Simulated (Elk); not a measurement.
# Optical spectrum of KF (Carobbiite), level by level, part 2 of 2

How far do the settings move the optical read-outs of KF (Carobbiite)?

Elk 11.2.3 (patched build); DFT, LDA, all-electron APW+lo, Dirac cores, scalar-relativistic bands, independent-particle optical response without local fields.

So far. Step 8 (Ground state with TB-mBJ): With TB-mBJ the gap on the mesh is 10.13 eV, against 5.82 eV in the first ground state. Step 9 (Functional TB-mBJ): ε∞ goes from 2.06 to 1.61 and the main peak, at 9.96 eV before, now lies at 13.1 eV, at 3.1 times the base run's time with the bands' step included (this step alone took 1.1 s, against 0.99 s).

## 10. RPA with local fields, TB-mBJ (continued)

The runs together. Table of Im ε by photon energy; read off at these points:

```csv
photon energy (eV),functional TB-mBJ,"RPA with local fields, TB-mBJ"
0.00,0,-
0.50,2.8e-4,2.3e-4
1.00,5.7e-4,4.7e-4
1.50,8.7e-4,7.1e-4
2.00,0.00118,9.7e-4
2.50,0.00150,0.00124
3.00,0.00185,0.00153
3.50,0.00223,0.00185
4.00,0.00265,0.00220
4.50,0.00313,0.00260
5.00,0.00366,0.00305
5.50,0.00429,0.00358
6.00,0.00503,0.00422
6.50,0.00593,0.00499
7.00,0.00705,0.00597
7.50,0.00849,0.00723
8.00,0.0104,0.00893
8.50,0.0132,0.0114
9.00,0.0176,0.0153
9.50,0.0258,0.0227
10.00,0.0541,0.0489
10.50,0.180,0.167
11.00,0.332,0.303
11.50,0.541,0.463
12.00,0.713,0.601
12.50,1.08,0.924
13.00,1.22,1.12
13.08,1.26,1.16
13.36,1.25,1.18
13.50,1.17,1.11
14.00,1.00,0.981
14.50,0.739,0.711
14.76,0.862,0.834
15.00,0.788,0.793
15.50,0.466,0.468
```

Against “functional TB-mBJ”: ε∞ goes from 1.61 to 1.51 and the main peak goes from 13.1 to 13.4 eV, at 5.6 times that run's time with the bands' step included (this step alone took 1.7 min, against 1.1 s).

## 11. Bootstrap kernel, TB-mBJ

A long-range kernel whose strength is iterated with ε.

This step: DFT, mBJ, all-electron APW+lo, Dirac cores, scalar-relativistic bands, linear-response TDDFT with the bootstrap kernel, optical limit (Elk 11.2.3 (patched build)).

Input file elk.in:

```
tasks
  320

fxctype
  210

gmaxrf
  2.0

optcomp
  1 1

xctype
  100 208 12

metagga
  .true.

nempty
  12

lorbcnd
  .true.

rgkmax
  7.0

swidth
  0.0055124

wplot
  400 100 0
  0.0 0.58799

sppath
  './'

avec
  0.000000000000 5.049064746081 5.049064746081
  5.049064746081 0.000000000000 5.049064746081
  5.049064746081 5.049064746081 0.000000000000

atoms
  2
  'K.in'
  1
  0.000000000000 0.000000000000 0.000000000000   0.000 0.000 0.000
  'F.in'
  1
  0.500000000000 0.500000000000 0.500000000000   0.000 0.000 0.000

ngridk
  10 10 10
```

On the command line:

```
> OMP_NUM_THREADS=4 elk
```

The job ended after 1.7 min (4 threads of Arm Neoverse V1, shared host; peak memory 0.09 GiB; 6.5 min of CPU time).

Numbers from this step:

```
electronic dielectric constant ε∞, mean over x, y and z (by symmetry where fewer were run) : 1.837
main peak of Im epsilon, first axis                                                        : 11.33 eV
centre of weight of the strongest loss peak in the window                                  : 13.57 eV
```

TB-mBJ gaps from this build of Elk lie 0.1 to 0.25 eV off published all-electron values in test cases.

The runs together. Im ε against photon energy; read off at these points:

```
photon energy (eV)  RPA with local fields, TB-mBJ  bootstrap kernel, TB-mBJ
              0.50                         2.3e-4                    6.2e-4
              1.00                         4.7e-4                   0.00125
              1.50                         7.1e-4                   0.00190
              2.00                         9.7e-4                   0.00260
              2.50                        0.00124                   0.00336
              3.00                        0.00153                   0.00419
              3.50                        0.00185                   0.00514
              4.00                        0.00220                   0.00622
              4.50                        0.00260                   0.00750
              5.00                        0.00305                   0.00905
              5.50                        0.00358                    0.0110
              6.00                        0.00422                    0.0134
              6.50                        0.00499                    0.0165
              7.00                        0.00597                    0.0208
              7.50                        0.00723                    0.0270
              8.00                        0.00893                    0.0364
              8.50                         0.0114                    0.0520
              9.00                         0.0153                    0.0818
              9.50                         0.0227                     0.156
             10.00                         0.0489                     0.539
             10.50                          0.167                      2.01
             11.00                          0.303                      2.95
             11.32                          0.305                      3.82
             11.50                          0.463                      2.84
             12.00                          0.601                      2.16
             12.50                          0.924                      1.48
             13.00                           1.12                      1.07
             13.36                           1.18                     0.869
             13.50                           1.11                     0.810
             14.00                          0.981                     0.639
             14.50                          0.711                     0.552
             14.80                          0.836                     0.548
             15.00                          0.793                     0.447
             15.50                          0.468                     0.286
```

Against “RPA with local fields, TB-mBJ”: ε∞ goes from 1.51 to 1.84 and the main peak, at 13.4 eV before, now lies at 11.3 eV, at about the same cost with the bands' step included (this step alone took 1.7 min, against 1.7 min).

## 12. Cost and result

Times include the step that made the bands; memory is that of the last step alone.

Times are for 4 threads of Arm Neoverse V1, shared host. The series side by side:

| no. | run | electronic dielectric constant ε∞, mean over x, y and z (by symmetry where fewer were run) | main peak of Im epsilon, first axis (eV) | time | memory (GiB) |
| --- | --- | --- | --- | --- | --- |
| 1 | independent particles | 2.055 | 9.957 | 6.9 s | 0.04 |
| 2 | RPA with local fields | 1.916 | 9.982 | 66 s | 0.06 |
| 3 | bootstrap kernel | 2.358 | 8.293 | 66 s | 0.07 |
| 4 | functional PBE | 1.988 | 10.29 | 8.3 s | 0.04 |
| 5 | functional TB-mBJ | 1.614 | 13.07 | 21 s | 0.05 |
| 6 | RPA with local fields, TB-mBJ | 1.509 | 13.37 | 2 min | 0.09 |
| 7 | bootstrap kernel, TB-mBJ | 1.837 | 11.33 | 2 min | 0.09 |

## 13. Outcome

| Quantity | Value |
| --- | --- |
| electronic dielectric constant ε∞, mean over x, y and z (by symmetry where fewer were run) (independent particles) | 2.06 |
| main peak of Im epsilon, first axis | 9.96 eV |

What this shows: ε∞ moves most in “RPA with local fields, TB-mBJ” (-27 %), “functional TB-mBJ” (-21 %) and “bootstrap kernel, local fields included” (+15 %). On the mesh the gap is 5.82 eV and the least direct gap 5.82 eV. With PBE the gap on the mesh is 6.21 eV, against 5.82 eV in the first ground state. With TB-mBJ the gap on the mesh is 10.13 eV, against 5.82 eV in the first ground state. Across the runs of step 12 the electronic dielectric constant ε∞, mean over x, y and z (by symmetry where fewer were run) runs from 1.51 (RPA with local fields, TB-mBJ) to 2.36 (bootstrap kernel), while the wall time spans a factor of 17. In the base spectrum excitons and phonon-assisted transitions are missing, and so are local fields; LDA gaps are as a rule too small, which pulls the onset down and ε∞ up. Long-range and bootstrap kernels model the attraction of electron and hole only roughly. The sum runs over mesh points, so small or evenly spaced maxima can still be ripples of the mesh.

[Machine, clock and banner lines and Python warnings are left out of the logs.]

[Logs are printed without paths, hosts, clocks, repeated set-up lines and the standing remarks that a program may print on its own settings, such as how far it seeks lower states.]

[Hosts, paths, dates, database ids (printed as entryN), source tags and the programs' standing remarks are cut or masked in the printed files.]
